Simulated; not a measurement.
**Ge_Al in AlN (P6_3mc), charge −1**

How does the lattice of AlN (P6_3mc) respond to Ge_Al at charge −1, and which states lie at the filling edge? The model is a cell of 72 host atoms with 1 Al taken out and 1 Ge put in.

Main program and level: unnamed code; plane-wave PAW DFT, r2SCAN; relaxation and single points of a defect supercell at fixed charge in a uniform background.

## (1) The structure

The cell holds 72 atoms: 35 Al, 36 N and 1 Ge. Cell: a = 9.320 Å, b = 9.320 Å, c = 9.956 Å, α = 90.0°, β = 90.0°, γ = 120.0°. It derives from AlN (space group P6_3mc). Nearest the centre at fractional (0.444, 0.556, 0.500): Ge34 at 0.00 Å, N11 at 1.89 Å, N43 at 1.89 Å, N35 at 1.89 Å, N40 at 1.90 Å, Al9 at 3.07 Å, Al13 at 3.07 Å, Al41 at 3.07 Å. The cell carries charge −1.

Coordinates:

```xyz
72
Lattice="9.3196 0.0000 0.0000 -4.6598 8.0710 0.0000 0.0000 0.0000 9.9565" Properties=species:S:1:pos:R:3 pbc="T T T"
Al    1.5533    0.8968    2.4852
Al    0.0000    1.7936    4.9743
N     1.5533    0.8968    4.3848
N     0.0000    1.7936    1.8957
Al    1.5533    0.8968    7.4634
Al    0.0000    1.7936    9.9525
N     1.5533    0.8968    9.3631
N     0.0000    1.7936    6.8739
Al    0.0000    3.5871    2.4852
Al   -1.5533    4.4839    4.9743
N     0.0000    3.5871    4.3848
N    -1.5533    4.4839    1.8957
Al    0.0000    3.5871    7.4634
Al   -1.5533    4.4839    9.9525
N     0.0000    3.5871    9.3631
N    -1.5533    4.4839    6.8739
Al   -1.5533    6.2774    2.4852
Al   -3.1065    7.1742    4.9743
N    -1.5533    6.2774    4.3848
N    -3.1065    7.1742    1.8957
Al   -1.5533    6.2774    7.4634
Al   -3.1065    7.1742    9.9525
N    -1.5533    6.2774    9.3631
N    -3.1065    7.1742    6.8739
Al    4.6598    0.8968    2.4852
Al    3.1065    1.7936    4.9743
N     4.6598    0.8968    4.3848
N     3.1065    1.7936    1.8957
Al    4.6598    0.8968    7.4634
Al    3.1065    1.7936    9.9525
N     4.6598    0.8968    9.3631
N     3.1065    1.7936    6.8739
Al    3.1065    3.5871    2.4852
Ge    1.5533    4.4839    4.9743
N     3.1065    3.5871    4.3848
N     1.5533    4.4839    1.8957
Al    3.1065    3.5871    7.4634
Al    1.5533    4.4839    9.9525
N     3.1065    3.5871    9.3631
N     1.5533    4.4839    6.8739
Al    1.5533    6.2774    2.4852
Al    0.0000    7.1742    4.9743
N     1.5533    6.2774    4.3848
N     0.0000    7.1742    1.8957
Al    1.5533    6.2774    7.4634
Al    0.0000    7.1742    9.9525
N     1.5533    6.2774    9.3631
N     0.0000    7.1742    6.8739
Al    7.7663    0.8968    2.4852
Al    6.2130    1.7936    4.9743
N     7.7663    0.8968    4.3848
N     6.2130    1.7936    1.8957
Al    7.7663    0.8968    7.4634
Al    6.2130    1.7936    9.9525
N     7.7663    0.8968    9.3631
N     6.2130    1.7936    6.8739
Al    6.2130    3.5871    2.4852
Al    4.6598    4.4839    4.9743
N     6.2130    3.5871    4.3848
N     4.6598    4.4839    1.8957
Al    6.2130    3.5871    7.4634
Al    4.6598    4.4839    9.9525
N     6.2130    3.5871    9.3631
N     4.6598    4.4839    6.8739
Al    4.6598    6.2774    2.4852
Al    3.1065    7.1742    4.9743
N     4.6598    6.2774    4.3848
N     3.1065    7.1742    1.8957
Al    4.6598    6.2774    7.4634
Al    3.1065    7.1742    9.9525
N     4.6598    6.2774    9.3631
N     3.1065    7.1742    6.8739
```

Screening for the image-charge correction: ε∞ = (4.49, 4.49, 4.72), ε0 = (8.15, 8.15, 9.65), computed on the host (DFPT, PBEsol, on the r2SCAN cell), and a cell off the functional's own equilibrium shifts the ionic part.

The cell's shortest repeat is 9.3 Å.

## (2) Geometry, r2SCAN

Each atom starts 0.05 Å or so off its site in a random direction: a symmetric start keeps its symmetry, and would miss off-centre moves and Jahn–Teller distortions. Forces are taken at one point at (¼, ¼, ¼). The cell holds 1 electron more than the neutral one, with a uniform background that keeps it neutral on the whole.

qm1.relax/input.yaml reads:

```yaml
crystal:
  lattice:
    - [3.10652185, 3.0e-08, 0.0]
    - [-1.55326095, 2.69032682, 0.0]
    - [0.0, 0.0, 4.97823886]
  atoms:
    - { symbol: Al, position: [0.66666667, 0.33333333, 0.49920333] }
    - { symbol: Al, position: [0.33333333, 0.66666667, 0.99920333] }
    - { symbol: "N", position: [0.66666667, 0.33333333, 0.88079667] }
    - { symbol: "N", position: [0.33333333, 0.66666667, 0.38079667] }
  supercell: [3, 3, 2]
  defects: [{ substitution: { at: 33, symbol: Ge } }]
total_charge: -1
basis:
  ecutwfc: 500
  xc_grid: 2
hamiltonian:
  xc: r2scan
  pseudopotentials: { kind: paw, paw: { folder: soft_1 } }
kpoints:
  mp_grid: { grid: [1, 1, 1], shift: [0.25, 0.25, 0.25] }
scf:
  occupations: { method: fixed }
  max_iter: 60
output:
  forces: true
  charged_corrections: { epsilon: [4.49, 4.49, 4.72], static_epsilon: [8.15, 8.15, 9.65] }
relax:
  f_tol: 0.02
  max_steps: 80
  random_displacement: { amplitude: 0.05, seed: 6133 }
checkpoint:
  write: "../qm1.relax.run"
  compress: false
  write_wavefunctions: true
  write_every: 100000
```

Command:

```sh
$ dft run input.yaml --threads 4 --pin off --max-ram 7536MiB --backend cpu --events-out ev --progress --plain --runs-dir out
```

Numbers of over 12 decimals in the logs are rounded to 6 here.

Output:

```text
[... repeated set-up lines and file paths are left out, and long positions are rounded to six places ...]
Engine: dft, aarch64-unknown-linux-gnu
Pseudopotentials: kind: paw
Pseudopotential: Al, paw, valence charge 3, recommended cutoff 500 eV (meta_gga), soft_1/Al.paw
Pseudopotential: N, paw, valence charge 5, recommended cutoff 500 eV (meta_gga), soft_1/N.paw
Pseudopotential: Ge, paw, valence charge 14, recommended cutoff 500 eV (meta_gga), soft_1/Ge.paw
Functional definition: r2SCAN
  parameter k0 = 0.174
  parameter k1 = 0.065
  parameter a1 = 4.9479
  exchange = r2scan_x(k0 = k0, k1 = k1, a1 = a1)
  correlation = r2scan_c
Crystal: 72 atoms, lattice volume = 748.907 Å³
Basis set: ecut = 500 eV, 18913 PW (Γ), exchange–correlation on 144×144×150 points (8 copies of the dense FFT grid, shifted against one another)
Bands: 222, of which v1, the nominal top of the filled ones, is band 150 counted from 1 (149 counted from 0)
Symmetry: 1 space group operations
k-points: 1
Non-local potential: Al, projectors of the file, l = 0: 2, l = 1: 2, l = 2: 1
Non-local potential: N, projectors of the file, l = 0: 2, l = 1: 2, l = 2: 1
Non-local potential: Ge, projectors of the file, l = 0: 2, l = 1: 2, l = 2: 3, l = 3: 1
PAW form: soft (Blöchl's): semilocal exchange-correlation on the pseudo side does not see the compensation charge
PAW frozen core: Al, regenerated for the run's functional (the file was generated under x = pbe(κ = 0.804, μ = 0.219515), c = pbe(β = 0.066725))
PAW frozen core: N, regenerated for the run's functional (the file was generated under x = pbe(κ = 0.804, μ = 0.219515), c = pbe(β = 0.066725))
PAW frozen core: Ge, regenerated for the run's functional (the file was generated under x = pbe(κ = 0.804, μ = 0.219515), c = pbe(β = 0.066725))
PAW one-centre angular grid: Al, 302 points (default); XC on 160 Gauss nodes
PAW one-centre angular grid: N, 302 points (default); XC on 160 Gauss nodes
PAW one-centre angular grid: Ge, 590 points (default); XC on 160 Gauss nodes
Initial density: superposition of atomic densities (chi_scale 0.1, normalization cell, long waves kept (reshape's long-wave potential 0.16 eV rms))
Initial wavefunctions: pseudopotential atomic-orbital guess
Functional: x = r2scan, c = r2scan; τ floored in thin density (d = 2e-4 eV/Å³)
SCF iter   1: F=—  HF=-37202.290605 eV  |F-HF|=—  |Δ(HF+E_count)|=         —  Δρ=1.31e-1  dr2=1.57e2  dr2_τ=1.90e1  ethr=3.10e-3  ⟨swp⟩=4.0  Hψ=753  notcnv=0  defer=68
preconditioner: auto → Resta (q_TF=auto, 2.342 Å⁻¹)  ε∞=3.3  [insulator: Δε(μ)=0.673 eV  Ē_g=15.188 eV  n_scr=162 (ndim 8)  ℏωp=23.1 eV  f_vac=0.000  ε∞_Penn≈3.3]
SCF iter   2: F=—  HF=-37164.510835 eV  |F-HF|=—  |Δ(HF+E_count)|=    3.78e1  Δρ=4.65e-2  dr2=1.07e1  dr2_τ=3.56e0  ethr=3.10e-3  ⟨swp⟩=4.0  Hψ=501  notcnv=0  defer=66
SCF iter   3: F=—  HF=-37168.113128 eV  |F-HF|=—  |Δ(HF+E_count)|=    3.60e0  Δρ=2.38e-2  dr2=2.83e0  dr2_τ=1.52e-1  ethr=3.10e-3  ⟨swp⟩=3.0  Hψ=310  notcnv=0  defer=68
SCF iter   4: F=—  HF=-37168.501926 eV  |F-HF|=—  |Δ(HF+E_count)|=   3.89e-1  Δρ=7.33e-3  dr2=8.42e-1  dr2_τ=4.55e-2  ethr=9.44e-4  ⟨swp⟩=3.0  Hψ=273  notcnv=0  defer=70
SCF iter   5: F=—  HF=-37168.395104 eV  |F-HF|=—  |Δ(HF+E_count)|=   1.07e-1  Δρ=1.80e-3  dr2=2.01e-2  dr2_τ=1.66e-3  ethr=2.81e-4  ⟨swp⟩=2.0  Hψ=233  notcnv=0  defer=70
SCF iter   6: F=—  HF=-37168.396444 eV  |F-HF|=—  |Δ(HF+E_count)|=   1.34e-3  Δρ=6.54e-4  dr2=3.19e-3  dr2_τ=3.14e-4  ethr=6.69e-6  ⟨swp⟩=3.0  Hψ=310  notcnv=0  defer=70
SCF iter   7: F=—  HF=-37168.395900 eV  |F-HF|=—  |Δ(HF+E_count)|=   5.44e-4  Δρ=2.16e-4  dr2=4.58e-4  dr2_τ=2.37e-5  ethr=1.06e-6  ⟨swp⟩=2.0  Hψ=308  notcnv=0  defer=70
SCF iter   8: F=—  HF=-37168.395892 eV  |F-HF|=—  |Δ(HF+E_count)|=   7.61e-6  Δρ=5.17e-5  dr2=2.57e-5  dr2_τ=1.78e-6  ethr=1.53e-7  ⟨swp⟩=3.0  Hψ=307  notcnv=0  defer=70
SCF iter   9: F=-37168.395889 eV  HF=-37168.395892 eV  |F-HF|=3.03e-6  |Δ(HF+E_count)|=   1.06e-7  Δρ=2.16e-5  dr2=3.95e-6  dr2_τ=4.41e-7  ethr=3.33e-9  ⟨swp⟩=4.0  Hψ=527  notcnv=0
SCF 1 converged in 9 iterations: F = -37168.395889 eV  dr2 = 3.95e-6
  greatest PAW one-centre occupation: 0.998 electrons in one spin orbital (limit 2), on the Ge atom at site 33 (counted from 0), in its partial waves of l = 2
relax step   1: F+E_penalty+E_count = -37168.39588877 eV  Δ(F+E_penalty+E_count) = +0.000e0 eV  max|allowed force component| = 2.764e0 eV/Å  Δτ_max = 0.0000 Å  (9 SCF iters, dr2 threshold 1.00e-5 eV, accepted)
[... the SCF cycles and remarks between the steps are left out from here to the last step ...]
relax step   2: F+E_penalty+E_count = -37170.35669055 eV  Δ(F+E_penalty+E_count) = -1.961e0 eV  max|allowed force component| = 2.386e0 eV/Å  Δτ_max = 0.0892 Å  (6 SCF iters, dr2 threshold 1.00e-4 eV, accepted)
relax step   3: F+E_penalty+E_count = -37171.97680216 eV  Δ(F+E_penalty+E_count) = -1.620e0 eV  max|allowed force component| = 1.981e0 eV/Å  Δτ_max = 0.1950 Å  (6 SCF iters, dr2 threshold 1.00e-4 eV, accepted)
relax step   4: F+E_penalty+E_count = -37172.34356763 eV  Δ(F+E_penalty+E_count) = -3.668e-1 eV  max|allowed force component| = 7.097e-1 eV/Å  Δτ_max = 0.1956 Å  (6 SCF iters, dr2 threshold 1.00e-4 eV, accepted)
relax step   5: F+E_penalty+E_count = -37172.48059543 eV  Δ(F+E_penalty+E_count) = -1.370e-1 eV  max|allowed force component| = 7.450e-1 eV/Å  Δτ_max = 0.0656 Å  (5 SCF iters, dr2 threshold 6.46e-5 eV, accepted)
relax step   6: F+E_penalty+E_count = -37172.82314217 eV  Δ(F+E_penalty+E_count) = -3.425e-1 eV  max|allowed force component| = 5.536e-1 eV/Å  Δτ_max = 0.1977 Å  (6 SCF iters, dr2 threshold 7.12e-5 eV, accepted)
relax step   7: F+E_penalty+E_count = -37172.74415946 eV  Δ(F+E_penalty+E_count) = +7.898e-2 eV  max|allowed force component| = 2.127e0 eV/Å  Δτ_max = 0.1950 Å  (6 SCF iters, dr2 threshold 1.00e-4 eV, rejected (line search))
relax step   8: F+E_penalty+E_count = -37172.87403906 eV  Δ(F+E_penalty+E_count) = -5.090e-2 eV  max|allowed force component| = 1.007e0 eV/Å  Δτ_max = 0.0975 Å  (8 SCF iters, accepted)
relax step   9: F+E_penalty+E_count = -37172.91674993 eV  Δ(F+E_penalty+E_count) = -4.271e-2 eV  max|allowed force component| = 8.900e-2 eV/Å  Δτ_max = 0.0783 Å  (5 SCF iters, dr2 threshold 1.00e-4 eV, accepted)
relax step  10: F+E_penalty+E_count = -37172.91831527 eV  Δ(F+E_penalty+E_count) = -1.565e-3 eV  max|allowed force component| = 4.972e-2 eV/Å  Δτ_max = 0.0137 Å  (6 SCF iters, dr2 threshold 4.95e-7 eV, accepted)
relax step  11: F+E_penalty+E_count = -37172.91806139 eV  Δ(F+E_penalty+E_count) = +2.539e-4 eV  max|allowed force component| = 4.652e-2 eV/Å  Δτ_max = 0.0096 Å  (6 SCF iters, rejected (line search))
SCF iter   1: F=—  HF=-37172.920036 eV  |F-HF|=—  |Δ(HF+E_count)|=         —  Δρ=4.00e-4  dr2=1.32e-3  dr2_τ=4.04e-3  ethr=4.45e-6  ⟨swp⟩=5.0  Hψ=428  notcnv=0  defer=70
SCF iter   2: F=—  HF=-37172.919760 eV  |F-HF|=—  |Δ(HF+E_count)|=   2.76e-4  Δρ=2.17e-4  dr2=3.61e-4  dr2_τ=4.99e-6  ethr=4.39e-7  ⟨swp⟩=2.0  Hψ=382  notcnv=0  defer=70
SCF iter   3: F=—  HF=-37172.919680 eV  |F-HF|=—  |Δ(HF+E_count)|=   7.95e-5  Δρ=5.78e-5  dr2=2.35e-5  dr2_τ=3.66e-6  ethr=1.20e-7  ⟨swp⟩=2.0  Hψ=304  notcnv=0  defer=68
SCF iter   4: F=—  HF=-37172.919155 eV  |F-HF|=—  |Δ(HF+E_count)|=   5.25e-4  Δρ=2.24e-5  dr2=2.34e-6  dr2_τ=3.15e-7  ethr=7.85e-9  ⟨swp⟩=2.0  Hψ=297  notcnv=0  defer=68
SCF iter   5: F=—  HF=-37172.919156 eV  |F-HF|=—  |Δ(HF+E_count)|=   6.80e-7  Δρ=6.69e-6  dr2=2.85e-7  dr2_τ=4.55e-8  ethr=7.81e-10  ⟨swp⟩=2.0  Hψ=297  notcnv=0  defer=68
SCF iter   6: F=-37172.919156 eV  HF=-37172.919156 eV  |F-HF|=2.11e-10  |Δ(HF+E_count)|=   5.86e-8  Δρ=1.37e-6  dr2=1.31e-8  dr2_τ=1.33e-9  ethr=3.33e-11  ⟨swp⟩=4.0  Hψ=635  notcnv=0
SCF 12 converged in 6 iterations: F = -37172.919156 eV  dr2 = 1.31e-8
relax step  12: F+E_penalty+E_count = -37172.91915613 eV  Δ(F+E_penalty+E_count) = -8.409e-4 eV  max|allowed force component| = 7.941e-3 eV/Å  Δτ_max = 0.0046 Å  (6 SCF iters, accepted)
NSCF: frozen V_eff on 1 k-points
the band table was solved once a step of the walk had ended and its energy, with any forces and stress, was formed, with the checks that follow a solve (1168 applications of the Hamiltonian). They found nothing against the state; [...]
iter 1 solved again at ethr=4.37e-12 eV; its pass at ethr=3.10e-3 eV (dr2=1.31e-8 eV) is discarded
SCF iter   1: F=—  HF=-37172.919156 eV  |F-HF|=—  |Δ(HF+E_count)|=         —  Δρ=1.37e-6  dr2=1.31e-8  dr2_τ=1.33e-9  ethr=4.37e-12  ⟨swp⟩=1.0  Hψ=619  notcnv=0
SCF iter   2: F=-37172.919156 eV  HF=-37172.919156 eV  |F-HF|=2.47e-9  |Δ(HF+E_count)|=   1.78e-9  Δρ=6.91e-7  dr2=3.09e-9  dr2_τ=2.19e-10  ethr=4.37e-12  ⟨swp⟩=3.0  Hψ=385  notcnv=0
SCF 13 converged in 2 iterations: F = -37172.919156 eV  dr2 = 3.09e-9
NSCF: frozen V_eff on 1 k-points
the band table was solved once a step of the walk had ended and its energy, with any forces and stress, was formed, with the checks that follow a solve (787 applications of the Hamiltonian). They found nothing against the state; [...]
SCF converged after 2 iterations
Free energy (F): -37172.919156 eV
Harris-Foulkes:  -37172.919156 eV  (|F-HF|=2.47e-9)
Internal energy: -37172.919156 eV  (E = F + TS)
E sigma→0 (E₀):  -37172.919156 eV
Fermi energy:    9.790752 eV
--- Per-component energies (eV) ---
  E_band       = 300.123288
  E_kinetic    = 5773.260228
  E_local      = -10230.865033  (includes V_loc(G=0)·N_el)
  E_nonlocal   = 1782.351072
  E_hartree    = 4113.580933
  E_xc         = -3510.658291
  E_vxc        = -4299.580351  (∫ρ·V_xc dr)
  E_paw        = -23329.720649  (= ΣΔE_a)
  E_vpaw       = -1181.880669  (= ΣTr[D̂ρ^β])
  E_aug_tail   = 0.000357  (compensation charges beyond the density's cutoff)
  E_vtau       = 229.675824  (kinetic-family band-sum trace: ∫τ·v_τ [+ j·A + Jᵃ·Aᵃ] dr)
  E_ewald      = -11766.613896
  E_core_change = -4.253877  (= ΣΔE_core)
  E_smearing   = -0.000000  (= −TS)
  E_closure    = 0.000000  (closes the sum)
  E_deformation_potential = -17.335873  (in the stress; not in F)
  Σ components = -37172.919156   (vs F -37172.919156, Δ=0.00e0)
--- Forces (eV/Å), atoms counted from 1 ---
  atom   1  Al    -0.00028766     0.00182581     0.00030900
  atom   2  Al    -0.00128298     0.00025156    -0.00067138
  [... 6 atoms left out ...]
  atom   9  Al     0.00043534     0.00017047    -0.00076172
  [... 1 atom left out ...]
  atom  11  N      0.00135683    -0.00095591    -0.00245582
  [... 1 atom left out ...]
  atom  13  Al    -0.00291679     0.00102791    -0.00035666
  [... 19 atoms left out ...]
  atom  33  Al    -0.00067874     0.00026754    -0.00001220
  atom  34  Ge    -0.00099035    -0.00514558     0.00023797
  atom  35  N     -0.00170606    -0.00018591    -0.00040913
  [... 4 atoms left out ...]
  atom  40  N      0.00042181     0.00796704    -0.00006220
  atom  41  Al    -0.00008786    -0.00047963     0.00058879
  [... 1 atom left out ...]
  atom  43  N      0.00040921     0.00037156     0.00114158
  [... 1 atom left out ...]
  atom  45  Al    -0.00084591    -0.00019188     0.00158169
  [... 27 atoms left out ...]
  max |Σ_I F_I| component: 1.27e-2 eV/Å
--- Charged-cell corrections in eV (Makov–Payne, q = -1.000 e, ε = [8.150, 8.150, 9.650]) ---
  F (periodic)     = -37172.919156  (uncorrected; the corrections below are reported, never added to it)
  E_corr1          = +0.262777  (monopole, q²α_M/2ε̄L, of the cell on which ε is isotropic)
  F Makov-Payne    = -37172.656379  (F + E_corr1; no measured alignment; for a localised charge, not one spread in a band: unchecked)
  no potential alignment in this run, which stands beside a crystal: run the host's input off dft write-host-input, and read the two finished runs by dft place-levels (neither reads a slab, a wire or a sheet, whose cell leaves a vacuum)
--- Band table (eV) ---
  k-point 0: bands = ["-15.5408", "-15.5398", "-15.4587", "-15.4550", [... 214 left out ...] "17.9772", "18.0324", "18.0826", "18.3830"]
--- Relaxed structure (12 steps of the walk, 10 accepted, 0 SCFs on fresh bases) ---
  F+E_penalty+E_count = -37172.91915613 eV   max|allowed force component| = 7.941e-3 eV/Å
  atoms:
    - { symbol: Al, position: [0.221665, 0.110140, 0.250370] }
    - { symbol: Al, position: [0.112057, 0.224263, 0.498074] }
    [... 6 atoms left out ...]
    - { symbol: Al, position: [0.223404, 0.444915, 0.237560] }
    [... 1 atom left out ...]
    - { symbol: N, position: [0.213665, 0.440272, 0.426040] }
    [... 1 atom left out ...]
    - { symbol: Al, position: [0.220014, 0.443240, 0.760697] }
    [... 19 atoms left out ...]
    - { symbol: Al, position: [0.554742, 0.444973, 0.237846] }
    - { symbol: Ge, position: [0.443818, 0.555878, 0.504275] }
    - { symbol: N, position: [0.558857, 0.440959, 0.426507] }
    [... 4 atoms left out ...]
    - { symbol: N, position: [0.444468, 0.555200, 0.776417] }
    - { symbol: Al, position: [0.554829, 0.776324, 0.237570] }
    [... 1 atom left out ...]
    - { symbol: N, position: [0.559476, 0.786009, 0.426068] }
    [... 1 atom left out ...]
    - { symbol: Al, position: [0.556465, 0.779704, 0.760701] }
    [... 27 atoms left out ...]
```

Run time: 2.6 min. Hardware: 4 threads of Arm Neoverse V1, shared host; peak memory 1.7 GiB.

Relaxation path:

```
step  energy less that of the first step (eV)  largest force component (eV/Å)
   1                                   0.0000                          2.7640
   2                                  -1.9608                          2.3856
   3                                  -3.5809                          1.9813
   4                                  -3.9477                          0.7097
   5                                  -4.0847                          0.7450
   6                                  -4.4273                          0.5536
   7                                  -4.3483                          2.1275
   8                                  -4.4782                          1.0066
   9                                  -4.5209                          0.0890
  10                                  -4.5224                          0.0497
  11                                  -4.5222                          0.0465
  12                                  -4.5233                          0.0079
```

Relaxation steps 7, 11 were tried and not accepted.

The atoms that moved most (Å, from the sites as typed, ahead of the random displacement, the mean shift of all atoms taken out):

```csv
atom,dx,dy,dz,length
N40,0.003,-0.002,0.851,0.851
Al38,0.001,0.000,-0.245,0.245
N47,-0.003,0.130,0.107,0.168
N15,-0.114,-0.063,0.106,0.168
N39,0.110,-0.063,0.105,0.165
N11,-0.059,-0.033,-0.148,0.163
N43,-0.001,0.067,-0.148,0.163
N35,0.048,-0.027,-0.144,0.154
```

The largest force component ends at 0.0079 eV/Å, within the tolerance of 0.02 eV/Å. The energy fell by 4.52 eV, counted from the randomly displaced start.

Neighbours of Ge34 at the end:

| atom | distance (Å) |
| --- | --- |
| N35 | 2.011 |
| N43 | 2.014 |
| N11 | 2.014 |
| N40 | 2.710 |
| Al10 | 3.086 |
| Al42 | 3.087 |
| Al2 | 3.092 |
| Al66 | 3.092 |
| Al26 | 3.096 |
| Al58 | 3.097 |
| Al13 | 3.127 |
| Al45 | 3.128 |
| Al37 | 3.135 |

Among the bonds that opened: N40–Ge34 1.90 to 2.71 Å.

[end of part 1 of 2]

[Logs are printed without paths, hosts, clocks, repeated set-up lines and the standing remarks that a program may print on its own settings, such as how far it seeks lower states.]

[Hosts, paths, dates, database ids (printed as entryN), source tags and the programs' standing remarks are cut or masked in the printed files.]

[A defect's name tells the site on which it was built; relaxed atoms can leave that site.]

[For some hosts the program warned that the k-mesh of the response run may be too coarse for force constants and the static dielectric constant; such warnings are not shown here.]
